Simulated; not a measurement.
# Charge state +1 of O_i (8-fold void) in SiO2 (P3_221), part 2 of 2

Wanted: the geometry of O_i (8-fold void) at charge +1 in SiO2 (P3_221), and the states that it brings. We take a cell of 72 host atoms with 1 O put in.

Plane-wave PAW DFT, PBEsol and r2SCAN; relaxation and single points of a defect supercell at fixed charge in a uniform background.

So far: The starting structure; Geometry, PBEsol.

## 2. Geometry, PBEsol (continued)

Level of this step: plane-wave PAW DFT, PBEsol; relaxation of all atoms of a defect supercell at fixed charge in a uniform background.

The steps of the relaxation (22 of 23):

```
step  energy less that of the first step (eV)  largest force component (eV/Å)
   1                                   0.0000                          3.5190
   2                                  -1.7986                          2.2875
   3                                  -3.1866                          0.4100
   4                                  -3.2577                          0.3178
   5                                  -3.2967                          0.4419
   6                                  -3.3224                          0.1471
   7                                  -3.3387                          0.1486
   8                                  -3.3624                          0.8084
   9                                  -3.5225                          1.4619
  10                                  -3.9887                          1.3652
  11                                  -4.3654                          1.0953
  13                                  -4.7492                          0.5960
  14                                  -4.8572                          0.6503
  15                                  -4.9489                          0.1933
  16                                  -4.9305                          0.8885
  17                                  -4.9871                          0.1360
  18                                  -4.9995                          0.0685
  19                                  -5.0017                          0.0631
  20                                  -5.0032                          0.0726
  21                                  -5.0038                          0.0525
  22                                  -5.0043                          0.0146
  23                                  -5.0043                          0.0146
```

Relaxation step 16 was tried and not accepted.

The atoms that moved most (Å, from the sites as typed, ahead of the random displacement, the mean shift of all atoms taken out):

```
atom      dx      dy      dz  length
 O73   0.966  -0.647  -0.549   1.286
 Si3   0.180  -0.167  -0.054   0.251
  O7   0.011  -0.143   0.126   0.191
 O45  -0.175   0.037  -0.044   0.184
Si11   0.002   0.109   0.142   0.179
 O22   0.130  -0.113   0.013   0.172
 O34   0.024   0.086  -0.096   0.131
  O5   0.031  -0.066  -0.104   0.127
```

The largest force component ends at 0.0146 eV/Å, within the tolerance of 0.02 eV/Å. The energy fell by 5.00 eV, counted from the randomly displaced start.

Neighbours of O73 at the end:

```
atom  distance (Å)
  O7         1.360
 O59         2.478
 O45         2.519
Si11         2.523
 Si3         2.636
 O22         2.713
  O4         2.836
 Si1         2.839
 O15         2.874
```

Among the atoms that came to bonding distance: O7–O73 1.36 Å (from 2.28).

## 3. Levels and charges at this geometry

The relaxed structure is kept and the sampling changed to a 2×2×2 shifted mesh. This run also reports how far each state near the gap is spread, and the spin density at the nuclei.

The sampling is now a 2×2×2 shifted mesh.

File qp1_M1.point/input.yaml:

```yaml
crystal:
  checkpoint: "../qp1_M1.relax.run"
  host: checkpoint
total_charge: 1
basis:
  ecutwfc: 420
  xc_grid: 2
hamiltonian:
  xc: pbesol
kpoints:
  mp_grid: { grid: [2, 2, 2], shift: [0.5, 0.5, 0.5] }
magnetization:
  spin_polarized: true
  initial_magnetization: 1
  spin_locking: { lock_magnetization: hard }
scf:
  occupations: { method: fermi_dirac, width: 0.01 }
  max_iter: 80
output:
  forces: true
  eigenvalues: true
  charged_corrections:
    epsilon: [2.49, 2.49, 2.52]
    static_epsilon: [4.62, 4.62, 4.85]
    defect_position: [1.0, 0.173757, 0.416667]
  eigenstates: { localisation: true }
  populations: true
  efg: {}
checkpoint:
  read: "../qp1_M1.relax.run"
  write: "../qp1_M1.point.run"
  compress: false
  write_wavefunctions: false
  write_every: 100000
```

Command:

```sh
$ dft run input.yaml --threads 8 --pin off --max-ram 22609MiB --backend cpu --events-out ev --progress --plain --runs-dir out
```

Numbers of over 12 decimals in the logs are rounded to 6 here.

Log:

```text
[...]
crystal.checkpoint: the structure is that of <dir>, a `relax` run, at its step 23: its result, under pbesol at a charge of 1 e; 73 atoms read, 0 with a starting moment; crystal.structure_sha256 for this input is
[...]
Crystal: 73 atoms, lattice volume = 922.944 Å³
Basis set: ecut = 420 eV, 18049 PW (Γ), exchange–correlation on 144×144×150 points (8 copies of the dense FFT grid, shifted against one another)
Bands: 268, of which v1, the nominal top of the filled ones, is band 195 counted from 1 (194 counted from 0)
Symmetry: 1 space group operations
[...]
k-points: 4 of 8 (time reversal used)
[...]
Starting moments: Σ|m| = 1 μB on 73 of 73 sites; this step starts from the density that it was given
[...]
SCF iter   5: F=-42477.714084 eV  HF=-42477.714084 eV  |F-HF|=2.31e-8  |Δ(HF+E_count)|=   4.01e-8  Δρ=1.31e-6 (↑1.01e-6 ↓1.31e-6)  dr2=3.87e-8  dr2_m=1.07e-9  M=1.000 μB ∫|m|=1.068 μB  ethr=2.04e-11  ⟨swp⟩=3.5  Hψ=5292  notcnv=0
SCF 1 converged in 5 iterations: F = -42477.714084 eV  dr2 = 3.87e-8
[...]
SCF converged after 5 iterations
Magnetization: 1.0000 μB (195.0000 up, 194.0000 down)
Absolute magnetization: 1.0704 μB (∫|ρ↑−ρ↓|, with the PAW one-centre terms)
[...]
Per-site moments (μB) at R_I (Å): [(-0.000206308, 0.667536), (4.536524738259908e-5, 0.667663), (-0.000572972, 0.652817), [... 70 left out ...]
Free energy (F): -42477.714084 eV
[...]
Internal energy: -42477.714084 eV  (E = F + TS)
E sigma→0 (E₀):  -42477.714084 eV
Fermi energy:    3.013563 (↑ 5.237129, ↓ 3.013559) eV
[...]
--- Forces (eV/Å), atoms counted from 1 ---
  atom   1  Si    -0.00272437     0.00236901     0.00497034
  atom   2  Si    -0.00336325    -0.00591654     0.00274742
  [... 1 atom left out ...]
  atom   4  O     -0.00643440     0.00610556    -0.00070822
  atom   5  O     -0.00040122    -0.00214817    -0.00118751
  [... 1 atom left out ...]
  atom   7  O     -0.00179163     0.00656743     0.00196892
  [... 3 atoms left out ...]
  atom  11  Si    -0.00539192     0.00061016     0.00818503
  [... 3 atoms left out ...]
  atom  15  O      0.00340084    -0.00434462    -0.00592157
  [... 23 atoms left out ...]
  atom  39  Si    -0.00718294     0.00133602    -0.01714063
  [... 5 atoms left out ...]
  atom  45  O      0.00736994     0.00063784     0.00449155
  [... 7 atoms left out ...]
  atom  53  O      0.00213321    -0.00241104     0.00151371
  [... 5 atoms left out ...]
  atom  59  O      0.00469148    -0.00528489     0.00800660
  [... 13 atoms left out ...]
  atom  73  O     -0.00027980    -0.00523586    -0.00187799
  max |Σ_I F_I| component: 3.21e-4 eV/Å
--- PAW observables at the nuclei: V_zz in 10²¹ V/m², potentials from the cell's mean, atoms counted from 1 ---
  [... 6 lines on atoms farther from the defect left out ...]
  atom   4  O  V_zz =    +9.217387   η = 0.1923   by run symmetry: allowed
            electrostatic potential = -618.776516 V   contact ρ = 2140.207720 e/Å³   contact ρ_s (e/Å³): all electrons +0.005322, valence +0.027386
  atom   5  O  V_zz =    +9.800634   η = 0.1680   by run symmetry: allowed
[...]
atom   7  O  V_zz =   +16.953188   η = 0.5363   by run symmetry: allowed
[...]
atom  11  Si V_zz =    +7.231449   η = 0.1470   by run symmetry: allowed
[...]
atom  15  O  V_zz =    +9.252420   η = 0.1931   by run symmetry: allowed
[...]
atom  39  Si V_zz =    -0.989188   η = 0.9547   by run symmetry: allowed
[...]
atom  45  O  V_zz =    +9.377690   η = 0.1126   by run symmetry: allowed
[...]
atom  53  O  V_zz =    +9.194321   η = 0.2297   by run symmetry: allowed
[...]
atom  59  O  V_zz =    +8.908781   η = 0.3238   by run symmetry: allowed
[...]
atom  73  O  V_zz =   -32.357350   η = 0.7550   by run symmetry: allowed
[...]
F Makov-Payne    = n/a  (the rows are of the electrons' constant alone; dft place-levels tells what screens the charge)
[...]
--- Band table (eV; the first three rows and the last of 8) ---
[...]
[... further k-points left out ...]
--- Löwdin populations: 73 sites ---
  site symbol       q [e]    m [muB]
     0     Si      2.2387    -0.0026
     1     Si      2.2278    -0.0000
  [... 1 atom left out ...]
     3      O      6.7593     0.0137
     4      O      6.7553     0.0015
  [... 1 atom left out ...]
     6      O      6.2221     0.1837
  [... 3 atoms left out ...]
    10     Si      2.2272    -0.0021
  [... 3 atoms left out ...]
    14      O      6.7533     0.0005
  [... 23 atoms left out ...]
    38     Si      2.2319    -0.0018
  [... 5 atoms left out ...]
    44      O      6.7569     0.0157
  [... 7 atoms left out ...]
    52      O      6.7671    -0.0000
  [... 5 atoms left out ...]
    58      O      6.7418     0.0617
  [... 13 atoms left out ...]
    72      O      6.0919     0.6989
  spilling = 0.013478 (of n_electrons = 389.000000)
```

The job ended after 1.7 min (8 threads of Arm Neoverse V2, shared host; peak memory 8.1 GiB; 12 min of CPU time).

Under PBEsol at a 2×2×2 shifted mesh the largest force component on this structure is 0.02 eV/Å.

States next to the filling edge at the first k-point, on the run's own zero (eigenstates.tsv). The participation number counts the atoms that a state is spread over, of 73; bands count from 0.

```
spin  band  energy (eV)  occupation  participation  largest share on  share
down   188        2.297        1.00           30.7               O44   0.07
down   189        2.305        1.00           31.9               O71   0.06
down   190        2.339        1.00           28.0               O26   0.07
down   191        2.360        1.00           37.1               O31   0.05
down   192        2.390        1.00           30.5               O70   0.07
down   193        2.481        1.00            4.8               O73   0.44
down   194        3.551        0.00            2.2               O73   0.63
down   195        8.455        0.00            5.7               O73   0.32
down   196        8.890        0.00           34.8               O73   0.09
down   197        9.407        0.00           34.9              Si11   0.07
down   198        9.635        0.00           57.2               O52   0.03
  up   189        2.259        1.00           35.4               O60   0.05
  up   190        2.307        1.00           32.8               O32   0.06
  up   191        2.324        1.00           35.6               O44   0.05
  up   192        2.348        1.00           32.7               O31   0.06
  up   193        2.386        1.00           35.8               O43   0.05
  up   194        2.404        1.00           30.9               O68   0.07
  up   195        8.080        0.00            3.7               O73   0.41
  up   196        8.833        0.00           45.6                O7   0.06
  up   197        9.380        0.00           35.9              Si11   0.07
  up   198        9.615        0.00           57.0               O52   0.03
  up   199        9.771        0.00           53.7                O8   0.04
```

Under PBEsol at the first k-point of a 2×2×2 shifted mesh, the highest filled state is spin down, spread over 5 of 73 atoms, and the lowest empty one, 1.07 eV above it, is spin down, spread over 2 of 73 atoms.

Löwdin populations of the atoms near the centre, and their excess over far atoms of the same element, which can also hold differences between inequivalent host sites (the log counts sites from 0):

```
atom  distance from the centre (Å)  electrons  excess
 O73                          1.28      6.092  -0.676
 O53                          2.25      6.767  -0.001
 O59                          2.29      6.742  -0.026
  O7                          2.31      6.222  -0.546
  O4                          2.31      6.759  -0.009
 O15                          2.47      6.753  -0.015
 O45                          2.48      6.757  -0.011
Si39                          2.55      2.232   0.005
```

The largest moments in the atoms' spheres: O73 0.44, O7 0.13, O59 0.05, O45 0.01, O4 0.01, O6 0.01 μB.

Isotropic hyperfine couplings from the contact spin densities (Fermi contact term with core polarisation, no dipolar part), the largest:

```
atom  isotope  distance from the centre (Å)  contact spin density (e/Å³)  A (MHz)
 O59      17O                          2.29                        0.189    -17.0
 O73      17O                          1.28                        0.176    -15.8
  O7      17O                          2.31                        0.103     -9.2
 Si3     29Si                          3.87                      -0.0487      6.4
Si11     29Si                          2.57                      -0.0298      3.9
Si39     29Si                          2.55                      -0.0217      2.9
Si65     29Si                          3.60                      -0.0165      2.2
  O6      17O                          3.52                       0.0239     -2.1
 Si1     29Si                          2.82                     -0.00842      1.1
 O45      17O                          2.48                      0.00970     -0.9
```

## 4. Levels and charges at this geometry, r2SCAN

r2SCAN on the same structure is run to see how far the result rests on the functional, though not on the errors that semilocal functionals share; the sampling changes too, to one point at (¼, ¼, ¼), so differences hold both changes. This run also reports how far each state near the gap is spread, and the spin density at the nuclei.

The sampling is now one point at (¼, ¼, ¼).

qp1_M1.r2scan/input.yaml, as its differences from qp1_M1.point/input.yaml of step 3:

```diff
@@ -5,8 +5,8 @@
 basis:
-  ecutwfc: 420
+  ecutwfc: 500
   xc_grid: 2
 hamiltonian:
-  xc: pbesol
+  xc: r2scan
 kpoints:
-  mp_grid: { grid: [2, 2, 2], shift: [0.5, 0.5, 0.5] }
+  mp_grid: { grid: [1, 1, 1], shift: [0.25, 0.25, 0.25] }
 magnetization:
@@ -29,4 +29,3 @@
 checkpoint:
-  read: "../qp1_M1.relax.run"
-  write: "../qp1_M1.point.run"
+  write: "../qp1_M1.r2scan.run"
   compress: false
```

Log:

```text
[...]
Warning: This run holds its total moment fixed (magnetization.spin_locking.lock_magnetization: hard) and mixes its density by anderson or broyden (scf.mixing.algorithm, typed or taken by auto). [...]
[...]
Crystal: 73 atoms, lattice volume = 922.944 Å³
Basis set: ecut = 500 eV, 23415 PW (Γ), exchange–correlation on 150×150×160 points (8 copies of the dense FFT grid, shifted against one another)
Bands: 268, of which v1, the nominal top of the filled ones, is band 195 counted from 1 (194 counted from 0)
Symmetry: 1 space group operations
[...]
k-points: 1
[...]
Starting moments: Σ|m| = 1 μB on 1 of 73 sites
[...]
atom  59  O  V_zz =    +9.214746   η = 0.2397   by run symmetry: allowed
[...]
atom  73  O  V_zz =   -34.739180   η = 0.6388   by run symmetry: allowed
[...]
--- Band table (eV) ---
[...]
--- Löwdin populations: 73 sites ---
  site symbol       q [e]    m [muB]
     0     Si      2.1464    -0.0035
     1     Si      2.1352    -0.0001
  [... 1 atom left out ...]
     3      O      6.8098     0.0112
     4      O      6.8040     0.0002
  [... 1 atom left out ...]
     6      O      6.2669     0.1654
  [... 3 atoms left out ...]
    10     Si      2.1329    -0.0027
  [... 3 atoms left out ...]
    14      O      6.8023    -0.0001
  [... 23 atoms left out ...]
    38     Si      2.1405    -0.0017
  [... 5 atoms left out ...]
    44      O      6.8097     0.0093
  [... 7 atoms left out ...]
    52      O      6.8158    -0.0001
  [... 5 atoms left out ...]
    58      O      6.8004     0.0446
  [... 13 atoms left out ...]
    72      O      6.0491     0.7633
  spilling = 0.013261 (of n_electrons = 389.000000)
[key lines of the parts left out:]
SCF converged after 14 iterations
Magnetization: 1.0000 μB (195.0000 up, 194.0000 down)
Free energy (F): -43288.638581 eV
Fermi energy:    2.973867 (↑ 5.158512, ↓ 2.971732) eV
```

Elapsed: 53 s, on 8 threads; peak memory 3.7 GiB.

Under r2SCAN at one point at (¼, ¼, ¼) the largest force component on this structure is 0.18 eV/Å, so it isn't at rest in these settings.

Under r2SCAN at one point at (¼, ¼, ¼), the highest filled state is spin down, spread over 31 of 73 atoms, and the lowest empty one, 1.85 eV above it, is spin down, spread over 2 of 73 atoms.

The largest moments in the atoms' spheres: O73 0.49, O7 0.12, O59 0.04, O4 0.01, O45 0.01, O6 0.01 μB.

Contact couplings A = (2/3) μ0 ge μB gN μN ρs / (2S h), for each element's most abundant magnetic isotope:

```
atom  isotope  distance from the centre (Å)  contact spin density (e/Å³)  A (MHz)
 O73      17O                          1.28                        0.793    -71.2
  O7      17O                          2.31                        0.299    -26.9
 O59      17O                          2.29                        0.209    -18.7
 Si3     29Si                          3.87                      -0.0552      7.3
Si11     29Si                          2.57                      -0.0345      4.5
```

## 5. Results

* charge: +1
* total moment: 1.00 μB, locked in the input
* energy gained in the first finished relaxation of this state as set up: 5.00 eV, from the start as set up
* largest displacement from the places given at the start (PBEsol): 1.29 Å
* neighbours of O73 (PBEsol): O 1.36, O 2.48, O 2.52, Si 2.52, Si 2.64, O 2.71 Å
* highest filled state at the first k-point (PBEsol, 2×2×2 shifted mesh): spin down, spread over 5 of 73 atoms
* lowest empty state at the first k-point (PBEsol, 2×2×2 shifted mesh): 1.07 eV above it, spin down, spread over 2 of 73 atoms
* largest moment in an atom's sphere (PBEsol, 2×2×2 shifted mesh): 0.44 μB on O73
* largest contact hyperfine coupling (PBEsol, 2×2×2 shifted mesh): -17.0 MHz (17O, O59)
* highest filled state at the first k-point (r2SCAN, one point at (¼, ¼, ¼)): spin down, spread over 31 of 73 atoms
* lowest empty state at the first k-point (r2SCAN, one point at (¼, ¼, ¼)): 1.85 eV above it, spin down, spread over 2 of 73 atoms
* largest moment in an atom's sphere (r2SCAN, one point at (¼, ¼, ¼)): 0.49 μB on O73

In words: At charge +1 the cell relaxes by 5.00 eV from its start (a figure that depends in part on that start) in its first finished relaxation; after the last one (PBEsol) atoms stand up to 1.29 Å from the places given at the start; at the first k-point (PBEsol, 2×2×2 shifted mesh) the highest filled state is spread over 5 of 73 atoms and the lowest empty one lies 1.07 eV above it. The energy fell by 5.004 eV from the randomly displaced start; against the sites as typed, O73 ends farthest off, by 1.29 Å, once the mean shift is taken out. O73 ends 1.28 Å from where it was put, so the defect's name tells the start alone. Keep in mind (PBEsol results): PBEsol makes the gap too small and tends to spread out bound carriers.

[Logs are printed without paths, hosts, clocks, repeated set-up lines and the standing remarks that a program may print on its own settings, such as how far it seeks lower states.]

[Hosts, paths, dates, database ids (printed as entryN), source tags and the programs' standing remarks are cut or masked in the printed files.]

[A defect's name tells the site on which it was built; relaxed atoms can leave that site.]

[For some hosts the program warned that the k-mesh of the response run may be too coarse for force constants and the static dielectric constant; such warnings are not shown here.]
